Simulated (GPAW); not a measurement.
# Monolayer TaSeS: surface electronic structure

Wanted: the bands by layer, the work function or ionisation potential, and valence spectra of monolayer TaSeS. Spin–orbit coupling is left out of the bands unless a step names it.

Calculated with GPAW 26.7.0; DFT, PBEsol, PAW datasets of GPAW, plane waves, scalar-relativistic.

Most raw output is cut from this account.

### Step 1. The structure

It takes space group P3m1 (No. 156, trigonal). The conventional cell has a = 3.433 Å, b = 3.433 Å, c = 6.400 Å, α = 90.00°, β = 90.00°, γ = 120.00°. Nearest to Ta lie 3 S at 2.49 Å and 3 Se at 2.62 Å. Se has 3 Ta at 2.62 Å nearest. Nearest to S lie 3 Ta at 2.49 Å. Farther neighbours and most contacts between anions are not listed.

Structure file:

```xyz
3
Lattice="3.4333 0.0000 0.0000 -1.7167 2.9733 0.0000 0.0000 0.0000 6.3999" Properties=species:S:1:pos:R:3 pbc="T T T"
Ta    0.0000    0.0000    0.0678
Se    1.7167    0.9911    4.7610
S     0.0000    1.9822    1.5712
```

### Step 2. The crystal that the slab is cut from

The crystal itself, as given and without relaxation, is the reference for what the surface changes.

The input, run.py:

```python
import json
import numpy as np
from ase import Atoms
from ase.parallel import paropen
from gpaw import GPAW, PW, FermiDirac, Mixer, MixerDif, setup_paths

setup_paths.insert(0, '.')
atoms = Atoms(['Ta', 'Se', 'S'],
              cell=[[3.433328, 0.0, 0.0], [-1.716664, 2.973349, 0.0], [0.0, 0.0, 6.39995]],
              scaled_positions=[[0.0, 0.0, 0.010597], [0.666667, 0.333333, 0.743908], [0.333333, 0.666667, 0.245495]],
              pbc=(True, True, True))
params = dict(mode=PW(420),
              xc='PBEsol',
              kpts={'size': (12, 12, 4), 'gamma': True},
              occupations=FermiDirac(0.05),
              nbands=-4,
              maxiter=200,
              txt='gs.txt')
atoms.calc = calc = GPAW(**params)
atoms.get_potential_energy()
ef = calc.get_fermi_level()
nk, ns = len(calc.get_ibz_k_points()), calc.get_number_of_spins()
out = dict(free=atoms.get_potential_energy(force_consistent=True), ef=ef, nel=calc.get_number_of_electrons(), cell=atoms.cell[:], frac=atoms.get_scaled_positions(wrap=False),
           eig=[[calc.get_eigenvalues(k, s) for k in range(nk)] for s in range(ns)], forces=atoms.get_forces(apply_constraint=False))
with paropen('out.json', 'w') as f:
    json.dump(out, f, default=lambda a: a.tolist())
```

Started as:

```bash
gpaw-setup -f PBEsol Ta > setup.log
gpaw-setup -f PBEsol Se > setup.log
gpaw-setup -f PBEsol S > setup.log
OMP_NUM_THREADS=1 mpirun -n 4 gpaw python run.py > run.log
```

Wall time 32 s (4 MPI ranks of Arm Neoverse V1, shared host); 2.1 min of CPU time.

This step gave:

* free energy: -21.59 eV
* Fermi energy: 7.091 eV

### Step 3. Relaxing the atoms

System of this step: TaSeS. The cell holds 3 atoms: 1 S, 1 Ta and 1 Se. Its edges and angles: a = 3.433 Å, b = 3.433 Å, c = 18.210 Å, α = 90.0°, β = 90.0°, γ = 120.0°. It derives from TaSeS. How the cell was made: sheets cut from a layered crystal; 1 sheet. Regions: L1, 1 atom (1 S); L2, 1 atom (1 Ta); L3, 1 atom (1 Se). Vacuum lies along c.

Levels and vacuum steps follow bond lengths, so the atoms are relaxed first. A dipole correction cancels the field between unlike faces.

The input, run.py:

```python
import json
import numpy as np
from ase import Atoms
from ase.parallel import paropen
from gpaw import GPAW, PW, FermiDirac, Mixer, MixerDif, setup_paths
from ase.constraints import FixAtoms
from ase.optimize import BFGS

setup_paths.insert(0, '.')
atoms = Atoms(['S', 'Ta', 'Se'],
              cell=[[3.433328, 0.0, 0.0], [-1.716664, 2.973349, 0.0], [0.0, 0.0, 18.210132]],
              scaled_positions=[[0.333333, 0.666667, 0.588141], [0.0, 0.0, 0.505586], [0.666667, 0.333333, 0.411859]],
              pbc=(True, True, False),
              magmoms=[0.0, -0.6, 0.0])
params = dict(mode=PW(420),
              xc='PBEsol',
              kpts={'size': (12, 12, 1), 'gamma': True},
              occupations=FermiDirac(0.05),
              nbands=-8,
              maxiter=200,
              txt='gs.txt',
              mixer=MixerDif(0.05, 8, 80),
              poissonsolver={'dipolelayer': 'xy'})
atoms.calc = calc = GPAW(**params)
opt = BFGS(atoms, trajectory='relax.traj', logfile='relax.log')
done = opt.run(fmax=0.03, steps=45)
atoms.get_potential_energy()
ef = calc.get_fermi_level()
nk, ns = len(calc.get_ibz_k_points()), calc.get_number_of_spins()
out = dict(free=atoms.get_potential_energy(force_consistent=True), ef=ef, nel=calc.get_number_of_electrons(), cell=atoms.cell[:], frac=atoms.get_scaled_positions(wrap=False),
           eig=[[calc.get_eigenvalues(k, s) for k in range(nk)] for s in range(ns)], forces=atoms.get_forces(apply_constraint=False), moments=atoms.get_magnetic_moments(), done=bool(done))
out['v'] = calc.get_electrostatic_potential().mean(axis=(0, 1))
with paropen('out.json', 'w') as f:
    json.dump(out, f, default=lambda a: a.tolist())
```

Started as:

```bash
gpaw-setup -f PBEsol S > setup.log
gpaw-setup -f PBEsol Ta > setup.log
gpaw-setup -f PBEsol Se > setup.log
OMP_NUM_THREADS=1 mpirun -n 4 gpaw python run.py > run.log
```

Elapsed: 4.5 min, on 4 MPI ranks; 18 min of CPU time.

Step by step:

| step | energy less that of the first step (eV) | largest force (eV/Å) |
| --- | --- | --- |
| 1 | 0.0000 | 0.5027 |
| 2 | -0.0065 | 0.4072 |
| 3 | -0.0178 | 0.0445 |
| 4 | -0.0179 | 0.0037 |

The atoms that moved most (Å):

| atom | dx | dy | dz | length |
| --- | --- | --- | --- | --- |
| Se3 | 0.000 | 0.000 | 0.035 | 0.035 |
| S1 | 0.000 | 0.000 | -0.035 | 0.035 |

Final coordinates:

```xyz
3
Lattice="3.4333 0.0000 0.0000 -1.7167 2.9733 0.0000 0.0000 0.0000 18.2101" Properties=species:S:1:pos:R:3
S     0.0000    1.9822   10.6750
Ta    0.0000    0.0000    9.2068
Se    1.7167    0.9911    7.5352
```

Numbers from this step:

```
free energy               : -21.55 eV
Fermi energy              : -0.6342 eV
work function, upper face : 5.051 eV
work function, lower face : 4.678 eV
```

The relaxation ends 6.0 meV an atom lower, with a reported largest force of 0.0037 eV/Å.

### Step 4. Bands by layer

The main run: bands along the zone's path, the DOS and the planar potential.

The input, run.py:

```python
import json
import numpy as np
from ase import Atoms
from ase.parallel import paropen
from gpaw import GPAW, PW, FermiDirac, Mixer, MixerDif, setup_paths

setup_paths.insert(0, '.')
atoms = Atoms(['S', 'Ta', 'Se'],
              cell=[[3.433328, 0.0, 0.0], [-1.716664, 2.973349, 0.0], [0.0, 0.0, 18.210132]],
              scaled_positions=[[0.333333, 0.666667, 0.58621], [-0.0, 0.0, 0.505586], [0.666667, 0.333333, 0.413793]],
              pbc=(True, True, False),
              magmoms=[0.0, -0.6, 0.0])
params = dict(mode=PW(420),
              xc='PBEsol',
              kpts={'size': (12, 12, 1), 'gamma': True},
              occupations=FermiDirac(0.05),
              nbands=-8,
              maxiter=200,
              txt='gs.txt',
              mixer=MixerDif(0.05, 8, 80),
              poissonsolver={'dipolelayer': 'xy'})
atoms.calc = calc = GPAW(**params)
atoms.get_potential_energy()
ef = calc.get_fermi_level()
nk, ns = len(calc.get_ibz_k_points()), calc.get_number_of_spins()
out = dict(free=atoms.get_potential_energy(force_consistent=True), ef=ef, nel=calc.get_number_of_electrons(), cell=atoms.cell[:], frac=atoms.get_scaled_positions(wrap=False),
           eig=[[calc.get_eigenvalues(k, s) for k in range(nk)] for s in range(ns)], forces=atoms.get_forces(apply_constraint=False), moments=atoms.get_magnetic_moments())
out['v'] = calc.get_electrostatic_potential().mean(axis=(0, 1))
out['site_potential'] = calc.get_atomic_electrostatic_potentials()
dos = calc.dos(shift_fermi_level=False)
e = ef + np.arange(-30, 12, 0.05)
out['e'], out['dos'] = e - ef, dos.raw_dos(e, width=0.15)
kpts = [[0.333333, 0.333333, 0.0], [0.316667, 0.316667, 0.0], [0.3, 0.3, 0.0], [0.283333, 0.283333, 0.0], ..., [0.35, 0.3, 0.0]]  # list cut here
bands = calc.fixed_density(kpts=kpts, symmetry='off', txt='bands.txt', convergence={'bands': -2})
out['band_e'] = [[bands.get_eigenvalues(k, s) for k in range(len(kpts))] for s in range(ns)]
bands.write('bands.gpw', mode='all')
with paropen('out.json', 'w') as f:
    json.dump(out, f, default=lambda a: a.tolist())
```

The job ended after 2.5 min (4 MPI ranks; 10 min of CPU time).

Numbers from this step:

- Fermi energy: -0.6346 eV
- site moments: 0, -0.002, 0 μB
- absolute magnetization: 0 μB
- work function, upper face: 5.052 eV
- DOS at the Fermi level: 1.687 states/eV/cell

A(k,E), total, spin up over k along the path and E. Zero: Fermi level.

Ten even steps from '0' (0.02 eV⁻¹) to '9' (4.68 eV⁻¹), each cell a mean:
```
831000003100000047510000000038
355443222430002641000000000023
001432222354246100000000000210
000013344448984200000000002100
000000000002620133000000031000
000000000015362001332100210000
000000000142014300012333100000
000000013320002243211222000000
000002333520001444532222200000
000132133333333310132000220000
003311313000100020002344465300
652133330000000022110000003256
677753123446764335334444444776
002441220141013201323444445300
023113213300000231241011110220
553345641000000003333333333356
642243233000000023420000000026
023200001331112320013000000230
000000000012321000001310023200
000000000000000000000023320000
000000000000000000000000000000
000000000000000000000000000000
```
Columns: k along the path (Å⁻¹) from 0 to 2.89; rows upwards: E (eV) from -7.7 to 1.61.

A(k,E), total, spin dn over k along the path and E. Zero: Fermi level.

Ten even steps from '_' (0.02 eV⁻¹) to '@' (4.69 eV⁻¹), each cell a mean:
```
%%--..__________--..____________==##++..________________--%%
--++++====--::::::==--______::**==..____________________::--
____::==--::::::::--++==::==**..______________________::..__
________..----========%%@@%%==::____________________::..____
______________________::**::__..----______________::..______
____________________..++--**::____..----::..____::..________
__________________..==::__..==--______..::------..__________
______________..----::______::::==--::....::::::____________
__________::------++::______..======++--::::::::::__________
______..--::..------------------..__..--::______::::________
____----....--..--______..______::______::--======**++--____
**++::..--------________________::::....____________--::++**
**######++--..::----==**##**==----++----==============####**
____::====..::::__..==..__..--::__..--::--==========++--____
__::--....--::..----__________::--..::==..__........__::::__
++++----==++**==..________________----------------------++**
**==::::==--::----______________::--==::________________::**
__::--::________..----......::--::____..--____________::--__
____________________..::--::..__________..--..____::--::____
____________________________________________::----::________
____________________________________________________________
____________________________________________________________
```
Columns: k along the path (Å⁻¹) from 0 to 2.89; rows upwards: E (eV) from -7.7 to 1.61.

A(k,E), top over k along the path and E. Zero: Fermi level.

Ten even steps from '0' (0.01 eV⁻¹) to '9' (2.51 eV⁻¹), each cell a mean:
```
420000002100000035300000000014
133332212320002530000000000011
001221222344245100000000000110
000002233335653200000000002100
000000000001620132000000021000
000000000005362001332100310000
000000000042013200012344100000
000000012220001122111222000000
000002433420001334422212200000
000142023433233410142000220000
003310113000100020002333354310
763112551000000032111000013356
887787235447875446556666555788
002651220142114201224555666410
024113213300000242241112211220
553335861000000013433443444455
952355232000000023430000000139
134310001331113320023000000231
000000000012321000001410024200
000000000000000000000034320000
000000000000000000000000000000
000000000000000000000000000000
```
Columns: k along the path (Å⁻¹) from 0 to 2.89; rows upwards: E (eV) from -7.7 to 1.61.

A(k,E), middle over k along the path and E. Zero: Fermi level.

Ten even steps from '_' (0.01 eV⁻¹) to '@' (3.58 eV⁻¹), each cell a mean:
```
@@==..__________--..____________--**++..________________==@@
++****==----::....--::______..++--______________________--++
____::==--::::::::::==--..::==..______________________::::__
________..------------**%%**--::____________________::..____
________________________::..__..::::______________::..______
______________________..__..______..::::..______..__________
____________________..______....________..::::::____________
__________________..____________......______________________
________________....__________..__......____________________
______________....____..__..________________________________
____________..____________________________........::::..____
::::..__........________________....________________....::::
--------....____::::--++**++--::::::..................------
______..::..______..::..__..::..____....::::::::::--::..____
__________::..__::::__________..::....::________________..__
::....::::--==--..________________::::......________......::
..............--::______________::----..__________________..
____..__________..----......::--::____....__________________
____________________..::--::..____________..________..______
____________________________________________......__________
____________________________________________________________
____________________________________________________________
```
Columns: k along the path (Å⁻¹) from 0 to 2.89; rows upwards: E (eV) from -7.7 to 1.61.

A(k,E), bottom over k along the path and E. Zero: Fermi level.

Ten even steps from '_' (0.01 eV⁻¹) to '@' (2.31 eV⁻¹), each cell a mean:
```
**--..__________--..____________--##++__________________::**
..::====----::::::==::______::**==..____________________....
____..::::..::::::--++==::--++..______________________....__
__________::::::..::::++++++::..____________________::..____
______________________::@@--__..::..______________::..______
____________________..%%++@@--______......______::..________
__________________..**--__::**==..______..::::::..__________
______________::++++==______----++++--::----====____________
__________--**++++##--______::##**##%%++====----==__________
______::++--..++======++==++====....::**--......----________
__..==++..--**::--____..::..____--______--********@@##==..__
@@%%--..**++::--________________::::______________..++--##@@
##%%@@@@==..__::::....::--::......++::..::::::::::--++@@@@##
__..::====..--::____::______....__..++::----------------..__
__::--__..==--__....__________......::==......::::..__::--__
%%++--==++++==::__________________..::==++++++++++++====++%%
**==::::--::..--::______________..----::______________..::++
__::--::________..--::..__..::--::____..::____________::--__
____________________..::::::..__________..--..____::--::____
____________________________________________::----::________
____________________________________________________________
____________________________________________________________
```
Columns: k along the path (Å⁻¹) from 0 to 2.89; rows upwards: E (eV) from -7.7 to 1.61.

Peaks of A(k,E) at the labelled points: for each region the eleven nearest the zero at most, each over 6 % of that point's highest, and the highest may be left out; weight and spread sum the levels within three half widths or 0.3 eV, so near peaks share levels. Peaks of the spectral function, the first 40 of 72 rows:

| point | weight on | E (eV) | A (1/eV) | weight near the peak | rms spread of levels (eV) |
| --- | --- | --- | --- | --- | --- |
| K | total | -5.38 | 10.21 | 4 | 0.078 |
| K | total | -5.22 | 11.16 | 6 | 0.129 |
| K | total | -5.08 | 10.13 | 4 | 0.081 |
| K | total | -3.46 | 20.59 | 6 | 0.034 |
| K | total | 1.22 | 9.05 | 6 | 0.136 |
| K | total | 1.5 | 15.27 | 6 | 0.136 |
| K | top | -5.36 | 3.755 | 1.872 | 0.079 |
| K | top | -5.24 | 5.22 | 1.872 | 0.079 |
| K | top | -3.5 | 6.119 | 1.882 | 0.039 |
| K | top | 1.22 | 1.014 | 0.854 | 0.122 |
| K | top | 1.48 | 2.453 | 0.854 | 0.122 |
| K | middle | -5.22 | 1.325 | 0.728 | 0.124 |
| K | middle | -5.08 | 1.61 | 0.578 | 0.079 |
| K | middle | -3.48 | 3.577 | 1.025 | 0.031 |
| K | middle | 1.2 | 5.075 | 2.031 | 0.13 |
| K | middle | 1.48 | 6.303 | 2.798 | 0.141 |
| K | bottom | -5.38 | 2.572 | 0.584 | 0.01 |
| K | bottom | -5.06 | 4.194 | 1.027 | 0.008 |
| K | bottom | -3.44 | 7.353 | 1.93 | 0.017 |
| K | bottom | 1.5 | 3.249 | 0.944 | 0.083 |
| Γ | total | -6.12 | 7.973 | 2 | 0 |
| Γ | total | -3.7 | 15.77 | 4 | 0 |
| Γ | total | -2.58 | 8.049 | 2 | 0 |
| Γ | total | -0.38 | 16.5 | 4 | 0 |
| Γ | total | 0.06 | 16.86 | 6 | 0.143 |
| Γ | total | 0.36 | 9.154 | 2 | 0.001 |
| Γ | top | -6.12 | 2.237 | 0.561 | 0 |
| Γ | top | -3.7 | 4.57 | 1.16 | 0 |
| Γ | top | -2.58 | 2.002 | 0.497 | 0 |
| Γ | top | -0.38 | 4.97 | 1.232 | 0 |
| Γ | top | 0.06 | 1.901 | 1.045 | 0.147 |
| Γ | top | 0.36 | 2.737 | 0.649 | 0.001 |
| Γ | middle | -6.12 | 2.977 | 0.748 | 0 |
| Γ | middle | -3.7 | 4.925 | 1.252 | 0 |
| Γ | middle | -2.58 | 0.848 | 0.205 | 0 |
| Γ | middle | -0.38 | 1.017 | 0.193 | 0 |
| Γ | middle | 0.06 | 7.05 | 2.103 | 0.113 |
| Γ | middle | 0.34 | 1.851 | 2.103 | 0.113 |
| Γ | bottom | -6.12 | 1.681 | 0.422 | 0 |
| Γ | bottom | -3.7 | 1.48 | 0.372 | 0 |

From the Fermi level. The planar mean, electrostatic potential by z:

| z (Å) | planar mean, electrostatic potential (eV) |
| --- | --- |
| 0 | 4.87 |
| 1 | 4.68 |
| 2 | 4.68 |
| 3 | 4.68 |
| 4 | 4.68 |
| 5 | 4.66 |
| 6 | 4.20 |
| 7 | -4.72 |
| 8 | -8.82 |
| 9 | -18.0 |
| 10 | -7.38 |
| 11 | -8.41 |
| 12 | 4.41 |
| 13 | 5.03 |
| 14 | 5.05 |
| 15 | 5.05 |
| 16 | 5.05 |
| 17 | 5.05 |
| 18 | 4.98 |

[end of part 1 of 3]

[Logs are printed without paths, hosts, clocks, repeated set-up lines and the standing remarks that a program may print on its own settings, such as how far it seeks lower states.]

[Hosts, paths, dates, database ids (printed as entryN), source tags and the programs' standing remarks are cut or masked in the printed files.]

[Maps of the electrostatic potential energy from the unnamed code leave out the sawtooth potential of an applied field or a dipole correction, so their vacuum need not be flat; work functions include it.]
